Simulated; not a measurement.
## KCaF3 (Pm-3m): following an unstable mode

Which phase does KCaF3 (Pm-3m) fall into along its unstable mode, and how much energy does it gain?

Program: an electronic-structure code. Level of theory: DFT PBEsol, scalar-relativistic, plane waves, PAW; PAW set soft_1. Results are calculated unless marked as measured.

### Step 1. The structure

The structure is cubic, space group Pm-3m (No. 221). The conventional cell has a = 4.407 Å, b = 4.407 Å, c = 4.407 Å, α = 90.00°, β = 90.00°, γ = 90.00°. Nearest to K lie 12 F at 3.12 Å. Nearest to Ca lie 6 F at 2.20 Å. F has 2 Ca at 2.20 Å and 4 K at 3.12 Å nearest. Farther neighbours and most contacts between anions are not listed.

### Step 2. Phonons on a q mesh

The cell comes from relaxations at this level that are not shown. Stability and thermal properties need the whole zone. Linear response on a 4×4×4 q mesh gives force constants as far as a supercell of that size would, and the tensors from the zone-centre run are typed in so that the long-range dipole term is interpolated apart.

input.yaml reads:

```yaml
crystal:
  lattice:
    - [4.4069609864, 0.0, 0.0]
    - [0.0, 4.4069609864, 0.0]
    - [0.0, 0.0, 4.4069609864]
  atoms:
    - { symbol: K, position: [0.5, 0.5, 0.5] }
    - { symbol: Ca, position: [0.0, 0.0, 0.0] }
    - { symbol: F, position: [0.0, 0.5, 0.0] }
    - { symbol: F, position: [0.0, 0.0, 0.5] }
    - { symbol: F, position: [0.5, 0.0, 0.0] }
kpoints:
  mp_grid: { grid: [8, 8, 8] }
hamiltonian:
  xc: pbesol
  pseudopotentials: { kind: paw, paw: { folder: soft_1 }, xc_functional: pbe }
scf:
  occupations: { method: fixed }
output:
  eigenvalues: true
phonons:
  method: dfpt
  qmesh: [4, 4, 4]
  temperatures: { t_max: 1000, t_step: 50 }
  qpath:
    path:
      - [[0.0, 0.0, 0.0], [0.0, 0.5, 0.0], [0.5, 0.5, 0.0], [0.0, 0.0, 0.0], [0.5, 0.5, 0.5], [0.0, 0.5, 0.0]]
      - [[0.5, 0.5, 0.5], [0.5, 0.5, 0.0]]
    npoints: 10
  non_analytic_term:
    high_frequency_dielectric_tensor: [[2.0829, 0.0, 0.0], [0.0, 2.0829, 0.0], [0.0, 0.0, 2.0829]]
    born_effective_charges:
      - { species: K, tensor: [[1.1857, 0.0, 0.0], [0.0, 1.1857, 0.0], [0.0, 0.0, 1.1857]] }
      - { species: Ca, tensor: [[2.3294, 0.0, 0.0], [0.0, 2.3294, 0.0], [0.0, 0.0, 2.3294]] }
      - { species: F, tensor: [[-0.9114, 0.0, 0.0], [0.0, -1.6924, 0.0], [0.0, 0.0, -0.9114]] }
      - { species: F, tensor: [[-0.9114, 0.0, 0.0], [0.0, -0.9114, 0.0], [0.0, 0.0, -1.6924]] }
      - { species: F, tensor: [[-1.6924, 0.0, 0.0], [0.0, -0.9114, 0.0], [0.0, 0.0, -0.9114]] }
    source: "zone-centre run at this cell"
```

On the command line:

```console
dft run input.yaml --threads 4 --pin off --max-ram 10240MiB --backend cpu --events-out ev --progress --plain --runs-dir out
```

Numbers of over 12 decimals in the logs are rounded to 6 here.

The program printed:

```text
Engine: dft, aarch64-unknown-linux-gnu
Pseudopotentials: kind: paw
Pseudopotential: K, paw, valence charge 9, recommended cutoff 420 eV (normal), soft_1/K.paw
Pseudopotential: Ca, paw, valence charge 10, recommended cutoff 420 eV (normal), soft_1/Ca.paw
Pseudopotential: F, paw, valence charge 7, recommended cutoff 420 eV (normal), soft_1/F.paw
Functional definition: PBEsol
  exchange = pbesol_x
  correlation = pbesol_c
Crystal: 5 atoms, lattice volume = 85.589 Å³
Basis set: ecut = 420 eV, 1743 PW (Γ), exchange–correlation on 60×60×60 points (8 copies of the dense FFT grid, shifted against one another)
Bands: 25, of which v1, the nominal top of the filled ones, is band 20 counted from 1 (19 counted from 0)
Symmetry: 48 space group operations
k-points: 35 of 512
Non-local potential: K, projectors of the file, l = 0: 3, l = 1: 2, l = 2: 2
Non-local potential: Ca, projectors of the file, l = 0: 3, l = 1: 2, l = 2: 2
Non-local potential: F, projectors of the file, l = 0: 2, l = 1: 2, l = 2: 1
PAW form: soft (Blöchl's): semilocal exchange-correlation on the pseudo side does not see the compensation charge
PAW frozen core: K, regenerated for the run's functional, and the local potential with it (the file was generated under x = pbe(κ = 0.804, μ = 0.219515), c = pbe(β = 0.066725))
PAW frozen core: Ca, regenerated for the run's functional, and the local potential with it (the file was generated under x = pbe(κ = 0.804, μ = 0.219515), c = pbe(β = 0.066725))
PAW frozen core: F, regenerated for the run's functional, and the local potential with it (the file was generated under x = pbe(κ = 0.804, μ = 0.219515), c = pbe(β = 0.066725))
PAW one-centre angular grid: K, 110 points (default); XC on 64 Gauss nodes
PAW one-centre angular grid: Ca, 110 points (default); XC on 64 Gauss nodes
PAW one-centre angular grid: F, 110 points (default); XC on 64 Gauss nodes
Initial density: superposition of atomic densities (chi_scale 0.1, normalization cell, long waves kept (reshape's long-wave potential 0.01 eV rms))
Initial wavefunctions: pseudopotential atomic-orbital guess
Functional: x = pbesol(κ = 0.804, μ = 0.123457), c = pbesol(β = 0.046)
SCF iter   1: F=—  HF=-5726.667329 eV  |F-HF|=—  |Δ(HF+E_count)|=         —  Δρ=1.82e-1  dr2=2.59e1  ethr=3.10e-3  ⟨swp⟩=6.4  Hψ=4205  notcnv=0  defer=68
preconditioner: auto → Resta (q_TF=auto, 2.403 Å⁻¹)  ε∞=3.5  [insulator: Δε(μ)=3.283 eV  Ē_g=15.368 eV  n_scr=18 (ndim 8)  ℏωp=24.1 eV  f_vac=0.000  ε∞_Penn≈3.5]
SCF iter   2: F=—  HF=-5720.755091 eV  |F-HF|=—  |Δ(HF+E_count)|=    5.91e0  Δρ=8.07e-2  dr2=3.31e0  ethr=3.10e-3  ⟨swp⟩=5.1  Hψ=2720  notcnv=0  defer=73
SCF iter   3: F=—  HF=-5719.978610 eV  |F-HF|=—  |Δ(HF+E_count)|=   7.76e-1  Δρ=2.10e-2  dr2=4.96e-1  ethr=3.10e-3  ⟨swp⟩=2.0  Hψ=1895  notcnv=0  defer=46
SCF iter   4: F=—  HF=-5719.878213 eV  |F-HF|=—  |Δ(HF+E_count)|=   1.00e-1  Δρ=6.59e-3  dr2=4.30e-2  ethr=1.24e-3  ⟨swp⟩=3.1  Hψ=1766  notcnv=0  defer=81
SCF iter   5: F=—  HF=-5719.881655 eV  |F-HF|=—  |Δ(HF+E_count)|=   3.44e-3  Δρ=1.28e-3  dr2=1.23e-3  ethr=1.08e-4  ⟨swp⟩=3.9  Hψ=1783  notcnv=0  defer=99
SCF iter   6: F=—  HF=-5719.882778 eV  |F-HF|=—  |Δ(HF+E_count)|=   1.12e-3  Δρ=3.81e-4  dr2=1.55e-4  ethr=3.08e-6  ⟨swp⟩=3.0  Hψ=1570  notcnv=0  defer=100
SCF iter   7: F=—  HF=-5719.882923 eV  |F-HF|=—  |Δ(HF+E_count)|=   1.45e-4  Δρ=6.39e-5  dr2=7.02e-6  ethr=3.87e-7  ⟨swp⟩=2.3  Hψ=1495  notcnv=0  defer=96
SCF iter   8: F=—  HF=-5719.882931 eV  |F-HF|=—  |Δ(HF+E_count)|=   8.39e-6  Δρ=2.40e-5  dr2=5.54e-7  ethr=1.75e-8  ⟨swp⟩=2.1  Hψ=1306  notcnv=0  defer=84
SCF iter   9: F=—  HF=-5719.882933 eV  |F-HF|=—  |Δ(HF+E_count)|=   1.50e-6  Δρ=3.44e-6  dr2=1.37e-8  ethr=1.39e-9  ⟨swp⟩=2.3  Hψ=1423  notcnv=0  defer=75
SCF iter  10: F=—  HF=-5719.882933 eV  |F-HF|=—  |Δ(HF+E_count)|=   3.78e-9  Δρ=5.71e-7  dr2=2.01e-10  ethr=3.42e-11  ⟨swp⟩=2.1  Hψ=1404  notcnv=0  defer=75
SCF iter  11: F=-5719.882933 eV  HF=-5719.882933 eV  |F-HF|=1.64e-11  |Δ(HF+E_count)|=  1.65e-10  Δρ=8.22e-8  dr2=5.50e-12  ethr=1.00e-12  ⟨swp⟩=11.7  Hψ=6868  notcnv=0
SCF 1 converged in 11 iterations: F = -5719.882933 eV  dr2 = 5.50e-12
  greatest PAW one-centre occupation: 0.996 electrons in one spin orbital (limit 2), on the Ca atom at site 1 (counted from 0), in its partial waves of l = 0
NSCF: frozen V_eff on 35 k-points
NSCF: frozen V_eff on 125 k-points
DFPT response loops at q = (0, 0, 0) (fractional): preconditioner auto → none (the input reference at scf.mixing.eps_inf says where Resta's filter doesn't serve); β = 0.50; Broyden in place of MSR1
NSCF: frozen V_eff on 400 k-points
DFPT response loops at q = (0, 0, 0.25) (fractional): mixed as the last ones told, above
NSCF: frozen V_eff on 250 k-points
DFPT response loops at q = (0, 0, -0.5) (fractional): preconditioner auto → Resta (q_TF=auto, 2.403 Å⁻¹)  ε∞=3.1 (no band partly filled); β = 1.00, the filter's whole step (`scf.mixing.beta` (0.50) is not read by the response loops at its default; to damp them type it under 1.00, their step now; it binds the ground state too); Broyden in place of MSR1
NSCF: frozen V_eff on 640 k-points
DFPT response loops at q = (0, 0.25, 0.25) (fractional): preconditioner auto → none (the input reference at scf.mixing.eps_inf says where Resta's filter doesn't serve); β = 0.50; Broyden in place of MSR1
NSCF: frozen V_eff on 400 k-points
DFPT response loops at q = (0, 0.25, -0.5) (fractional): preconditioner auto → Resta (q_TF=auto, 2.403 Å⁻¹)  ε∞=3.1 (no band partly filled); β = 1.00, the filter's whole step (`scf.mixing.beta` (0.50) is not read by the response loops at its default; to damp them type it under 1.00, their step now; it binds the ground state too); Broyden in place of MSR1
NSCF: frozen V_eff on 250 k-points
DFPT response loops at q = (0, -0.5, -0.5) (fractional): preconditioner auto → none (the input reference at scf.mixing.eps_inf says where Resta's filter doesn't serve); β = 0.50; Broyden in place of MSR1
NSCF: frozen V_eff on 1024 k-points
DFPT response loops at q = (0.25, 0.25, 0.25) (fractional): mixed as the last ones told, above
NSCF: frozen V_eff on 640 k-points
DFPT response loops at q = (0.25, 0.25, -0.5) (fractional): mixed as the last ones told, above
NSCF: frozen V_eff on 400 k-points
DFPT response loops at q = (0.25, -0.5, -0.5) (fractional): mixed as the last ones told, above
NSCF: frozen V_eff on 250 k-points
DFPT response loops at q = (-0.5, -0.5, -0.5) (fractional): mixed as the last ones told, above
SCF converged after 11 iterations
Free energy (F): -5719.882933 eV
Harris-Foulkes:  -5719.882933 eV  (|F-HF|=1.64e-11)
Internal energy: -5719.882933 eV  (E = F + TS)
E sigma→0 (E₀):  -5719.882933 eV
Fermi energy:    1.423916 eV
--- Per-component energies (eV) ---
  E_band       = -350.270959
  E_kinetic    = 1103.340892
  E_local      = -3196.046423  (includes V_loc(G=0)·N_el)
  E_nonlocal   = 367.025000
  E_hartree    = 1156.988376
  E_xc         = -490.258991
  E_vxc        = -618.862908  (∫ρ·V_xc dr)
  E_paw        = -2199.687867  (= ΣΔE_a)
  E_vpaw       = -319.706325  (= ΣTr[D̂ρ^β])
  E_aug_tail   = 0.002063  (compensation charges beyond the density's cutoff)
  E_ewald      = -2461.599992
  E_core_change = 0.354008  (= ΣΔE_core)
  E_smearing   = -0.000000  (= −TS)
  E_closure    = -0.000000  (closes the sum)
  Σ components = -5719.882933   (vs F -5719.882933, Δ=0.00e0)
--- Band table (eV; the first three rows and the last of 35) ---
  k-point 0: bands = [... 16 lower, 1.0102, 1.2757, 1.2757, 1.2757, 7.6805, 10.4088, 10.4088, 10.4088, ... 1 higher]
  k-point 1: bands = [... 16 lower, 0.9899, 1.1175, 1.2618, 1.2618, 7.8914, 10.4578, 10.5179, 10.5179, ... 1 higher]
  k-point 2: bands = [... 16 lower, 0.9094, 0.9406, 1.2337, 1.2337, 8.4583, 10.5878, 10.8021, 10.8021, ... 1 higher]
  k-point 34: bands = [... 16 lower, 0.0638, 1.4239, 1.4239, 1.4239, 11.2484, 11.2484, 11.2484, 11.7269, ... 1 higher]
--- Phonons (Γ-DFPT): 4 representative perturbations + reference (Σ response iterations 12) ---
  ASR residual: 8.750e-4 → 0.000e0 eV/Å²; symmetrization residual: 3.369e-6 eV/Å²
  ASR residual per site (eV/Å²): 9.91e-6 2.48e-4 8.75e-4 8.75e-4 8.75e-4
  Γ frequencies (cm⁻¹): -49.39 -49.39 -49.39 0.00 0.00 0.00 55.48 55.48 55.48 181.35 181.35 181.35 421.48 421.48 421.48
--- Phonons (arbitrary-q DFPT): 10 irreducible q on the 4×4×4 mesh ---
  q = [0.0000, 0.0000, 0.0000] (star 1, of the zone-centre solve; hermiticity 7.23e-7, symmetrization 4.96e-13): -49.39 -49.39 -49.39 0.00 0.00 0.00 55.48 55.48 55.48 181.35 181.35 181.35 421.48 421.48 421.48
  q = [0.0000, 0.0000, 0.2500] (star 6, 9 solved perturbations in 1560 linear systems a pass and spin channel, the states on 200 of 512 k-point pairs; hermiticity 5.03e-7, symmetrization 1.13e-13): -42.83 -42.83 29.55 29.55 67.63 78.45 78.45 89.96 135.57 171.41 171.41 269.54 421.24 421.24 490.22
  q = [0.0000, 0.0000, -0.5000] (star 3, 9 solved perturbations in 975 linear systems a pass and spin channel, the states on 125 of 512 k-point pairs; hermiticity 5.65e-7, symmetrization 2.90e-13): -32.84 -32.84 27.24 27.24 77.66 109.94 109.94 110.57 147.69 154.48 154.48 348.49 421.00 421.00 448.67
  q = [0.0000, 0.2500, 0.2500] (star 12, 9 solved perturbations in 2460 linear systems a pass and spin channel, the states on 320 of 512 k-point pairs; hermiticity 4.41e-7, symmetrization 7.20e-14): -58.47 -32.18 -31.57 49.12 62.81 79.91 98.14 114.86 153.04 162.11 243.63 265.75 409.06 421.00 493.92
  q = [0.0000, 0.2500, -0.5000] (star 12, 15 solved perturbations on 200 of 512 k-point pairs; hermiticity 5.66e-7, symmetrization 1.54e-14): -69.07 -33.60 -6.95 15.13 65.40 104.86 111.34 124.16 146.11 179.92 240.63 334.27 398.52 420.76 473.33
  q = [0.0000, -0.5000, -0.5000] (star 3, 9 solved perturbations in 975 linear systems a pass and spin channel, the states on 125 of 512 k-point pairs; hermiticity 4.18e-7, symmetrization 4.63e-14): -95.79 -52.31 -52.31 35.20 98.23 98.23 128.50 128.50 130.35 203.02 319.45 319.45 383.57 420.52 470.01
  q = [0.2500, 0.2500, 0.2500] (star 8, 4 solved perturbations in 1376 linear systems a pass and spin channel, the states on 512 of 512 k-point pairs; hermiticity 3.26e-7, symmetrization 2.45e-13): -55.38 -52.41 -52.41 24.92 24.92 61.10 144.35 144.35 157.74 235.34 235.34 261.92 408.80 408.80 499.07
  q = [0.2500, 0.2500, -0.5000] (star 12, 9 solved perturbations in 2460 linear systems a pass and spin channel, the states on 320 of 512 k-point pairs; hermiticity 3.50e-7, symmetrization 1.81e-13): -72.51 -63.92 -40.88 -29.86 17.76 50.19 148.43 169.95 181.91 223.74 240.26 323.35 394.54 408.54 487.48
  q = [0.2500, -0.5000, -0.5000] (star 6, 9 solved perturbations in 1560 linear systems a pass and spin channel, the states on 200 of 512 k-point pairs; hermiticity 3.40e-7, symmetrization 5.96e-14): -96.42 -68.70 -68.70 -7.20 -7.20 15.87 174.28 174.28 199.63 221.51 311.60 311.60 383.43 402.37 485.47
  q = [-0.5000, -0.5000, -0.5000] (star 1, 4 solved perturbations in 350 linear systems a pass and spin channel, the states on 125 of 512 k-point pairs; hermiticity 5.34e-7, symmetrization 3.28e-13): -97.05 -97.05 -97.05 -30.19 -30.19 -30.19 196.69 196.69 196.69 302.76 302.76 302.76 383.29 383.29 486.25
  sum rule: each row above includes the acoustic sum rule's correction from the zone centre's row sums; it moved no ω² by more than (3.54 cm⁻¹)²
  mesh force constants: q→R imaginary residual 8.38e-19; ASR residual 8.750e-4 → 0.000e0 eV/Å²; symmetrization residual 8.882e-15 eV/Å²
  interpolated dispersion: 63 rows × 15 modes
  density of states and harmonic sums: on the 16×16×16 q-mesh, interpolated from the force constants of a 4×4×4 supercell (with the dipole–dipole term of supplied tensors)
  largest difference from the sums on the solved wave vectors: F 1.50e-2 eV, S 2.55e-5 and C_V 1.04e-5 eV/K
  zero-point energy: 0.161539 eV/cell   skipped modes (ω ≤ 0): 532, of them read as no rigid motion or as one in doubt: 529 (3.206e0 modes/cell left out, lowest -97.05 cm⁻¹)   left out of the sums: 2.14e-1 of the cell's modes: C_V's classical limit lies that fraction below 3 k_B per atom; for a crystal, a wire or a layer, F and S can be off by more, and a phonons.interpolated_qmesh denser along its periods is the remedy for the sampling
```

Wall time 12 min (4 threads of Arm Neoverse V1, shared host); peak memory 2.5 GiB; 47 min of CPU time.

Numbers from this step:

```yaml
gap_on_the_k_mesh: 6.257 eV
volume_per_atom: 17.12 Å³
sum_rule_residual_before_enforcement: 8.75e-4 eV/Å²
lowest_frequency_on_the_path: -97.05 cm⁻¹
point_group: m-3m
highest_frequency_on_the_path_or_at_a_solved_wavevector: 511.1 cm⁻¹
highest_optical_mode_at_the_zone_centre_no_lo_to_term: 421.5 cm⁻¹
lowest_optical_zone_centre_mode: -49.39 cm⁻¹
lowest_mode_on_the_q_mesh_acoustic_modes_at_gamma_apart: -97.05 cm⁻¹
```

Frequencies (cm⁻¹) solved at each irreducible wavevector; negative means imaginary. Frequencies by wavevector, by row:

| q in reciprocal lattice units | star | mode 1 | mode 2 | mode 3 | mode 4 | mode 13 | mode 14 | mode 15 |
| --- | --- | --- | --- | --- | --- | --- | --- | --- |
| 0 0 0 | 1 | -49.4 | -49.4 | -49.4 | 0 | 421.5 | 421.5 | 421.5 |
| 0 0 0.25 | 6 | -42.8 | -42.8 | 29.6 | 29.6 | 421.2 | 421.2 | 490.2 |
| 0 0 -0.5 | 3 | -32.8 | -32.8 | 27.2 | 27.2 | 421 | 421 | 448.7 |
| 0 0.25 0.25 | 12 | -58.5 | -32.2 | -31.6 | 49.1 | 409.1 | 421 | 493.9 |
| 0 0.25 -0.5 | 12 | -69.1 | -33.6 | -7 | 15.1 | 398.5 | 420.8 | 473.3 |
| 0 -0.5 -0.5 | 3 | -95.8 | -52.3 | -52.3 | 35.2 | 383.6 | 420.5 | 470 |
| 0.25 0.25 0.25 | 8 | -55.4 | -52.4 | -52.4 | 24.9 | 408.8 | 408.8 | 499.1 |
| 0.25 0.25 -0.5 | 12 | -72.5 | -63.9 | -40.9 | -29.9 | 394.5 | 408.5 | 487.5 |
| 0.25 -0.5 -0.5 | 6 | -96.4 | -68.7 | -68.7 | -7.2 | 383.4 | 402.4 | 485.5 |
| -0.5 -0.5 -0.5 | 1 | -97 | -97 | -97 | -30.2 | 383.3 | 383.3 | 486.2 |

Interpolated from a 4×4×4 q mesh, with the LO-TO term (at Γ the limit along the path; where Γ stands inside the path, tables give the limit on arrival). Phonon branches along the path, in cm⁻¹:

| point | branch 1 | branch 2 | branch 3 | branch 4 | branch 12 | branch 13 | branch 14 | branch 15 |
| --- | --- | --- | --- | --- | --- | --- | --- | --- |
| Γ | -49 | -49 | 0 | 0 | 219 | 422 | 422 | 511 |
| halfway | -43 | -43 | 30 | 30 | 270 | 421 | 421 | 490 |
| X | -33 | -33 | 27 | 27 | 348 | 421 | 421 | 449 |
| halfway | -69 | -34 | -7 | 15 | 334 | 398 | 421 | 473 |
| M | -96 | -52 | -52 | 35 | 319 | 384 | 420 | 470 |
| halfway | -58 | -32 | -32 | 49 | 266 | 409 | 421 | 494 |
| Γ | -49 | -49 | 0 | 0 | 219 | 422 | 422 | 511 |
| halfway | -55 | -52 | -52 | 25 | 262 | 409 | 409 | 499 |
| R | -97 | -97 | -97 | -30 | 303 | 383 | 383 | 486 |
| halfway | -72 | -64 | -41 | -30 | 323 | 394 | 408 | 488 |
| X | -33 | -33 | 27 | 27 | 348 | 421 | 421 | 449 |
| jump to R | -97 | -97 | -97 | -30 | 303 | 383 | 383 | 486 |
| halfway | -96 | -69 | -69 | -7 | 312 | 383 | 402 | 486 |
| M | -96 | -52 | -52 | 35 | 319 | 384 | 420 | 470 |

Symmetry leaves 10 wavevectors to solve. The lowest mode among them, the acoustic zeros apart, lies at q = (-0.5, -0.5, -0.5) and is imaginary, 97.0i cm⁻¹, so the energy falls along it.

### Step 3. The mode frozen in, largest atomic shift 0 Å

The mode followed lies at q = (-0.5, -0.5, -0.5) with frequency 97.0i cm⁻¹ and is 3-fold degenerate, the softest among the wavevectors solved. At small amplitude the distorted cell has space group no. 167 by a symmetry search on the positions. The undistorted cell that holds it gives the zero of energy on the same k mesh.

System of this step: KCaF3. It takes space group Pm-3m (No. 221, cubic). The conventional cell has a = 4.407 Å, b = 4.407 Å, c = 4.407 Å, α = 90.00°, β = 90.00°, γ = 90.00°. K has 12 F at 3.12 Å nearest. Nearest to Ca lie 6 F at 2.20 Å. F has 2 Ca at 2.20 Å and 4 K at 3.12 Å nearest. Farther neighbours and most contacts between anions are not listed.

input.yaml reads:

```yaml
crystal:
  lattice:
    - [4.4069609864, 4.4069609864, 0.0]
    - [4.4069609864, 0.0, 4.4069609864]
    - [4.4069609864, 0.0, -4.4069609864]
  atoms:
    - { symbol: K, position: [0.5, 0.25, 0.75] }
    - { symbol: K, position: [0.5, 0.75, 0.25] }
    - { symbol: Ca, position: [0.0, 0.0, 0.0] }
    - { symbol: Ca, position: [0.0, 0.5, 0.5] }
    - { symbol: F, position: [0.5, 0.75, 0.75] }
    - { symbol: F, position: [0.5, 0.25, 0.25] }
    - { symbol: F, position: [0.0, 0.25, 0.75] }
    - { symbol: F, position: [0.0, 0.75, 0.25] }
    - { symbol: F, position: [0.0, 0.25, 0.25] }
    - { symbol: F, position: [0.0, 0.75, 0.75] }
kpoints:
  mp_grid: { grid: [6, 6, 6] }
hamiltonian:
  xc: pbesol
  pseudopotentials: { kind: paw, paw: { folder: soft_1 }, xc_functional: pbe }
scf:
  occupations: { method: gaussian, width: 0.02 }
output:
  forces: true
  stress: true
  eigenvalues: true
```

The program printed:

```text
[...]
Crystal: 10 atoms, lattice volume = 171.178 Å³
Basis set: ecut = 420 eV, 3383 PW (Γ), exchange–correlation on 90×90×90 points (8 copies of the dense FFT grid, shifted against one another)
Bands: 50, of which v1, the nominal top of the filled ones, is band 40 counted from 1 (39 counted from 0)
Symmetry: 96 space group operations
[...]
k-points: 16 of 216
[...]
k-point 0: bands = [... 36 lower, 1.2757, 1.4240, 1.4240, 1.4240, 7.6806, 10.4087, 10.4087, 10.4087, ... 5 higher]
  k-point 1: bands = [... 36 lower, 1.2164, 1.3742, 1.3742, 1.3951, 7.9603, 10.5020, 10.5020, 10.5755, ... 5 higher]
  k-point 2: bands = [... 36 lower, 1.1185, 1.2539, 1.2539, 1.3172, 8.6980, 10.6380, 10.7455, 10.7455, ... 5 higher]
  k-point 15: bands = [... 36 lower, 1.0534, 1.1205, 1.1548, 1.3396, 10.0476, 10.5743, 10.6342, 10.8845, ... 5 higher]
[key lines of the parts left out:]
SCF converged after 9 iterations
Free energy (F): -11439.765690 eV
Fermi energy:    4.552329 eV
P = ⅓ Tr σ = -0.0022 GPa (-0.022 kbar)
```

Elapsed: 3 s, on 4 threads; peak memory 0.55 GiB; 11 s of CPU time.

Numbers from this step:

```yaml
pressure: -0.002238 GPa
energy_from_the_undistorted_cell: 0 meV/atom
```

At this level the gap is 6.26 eV on the k-mesh of the self-consistent run, which can miss the band edges.

(Part 1 of 3 ends here.)

[Logs are printed without paths, hosts, clocks, repeated set-up lines and the standing remarks that a program may print on its own settings, such as how far it seeks lower states.]

[Hosts, paths, dates, database ids (printed as entryN), source tags and the programs' standing remarks are cut or masked in the printed files.]
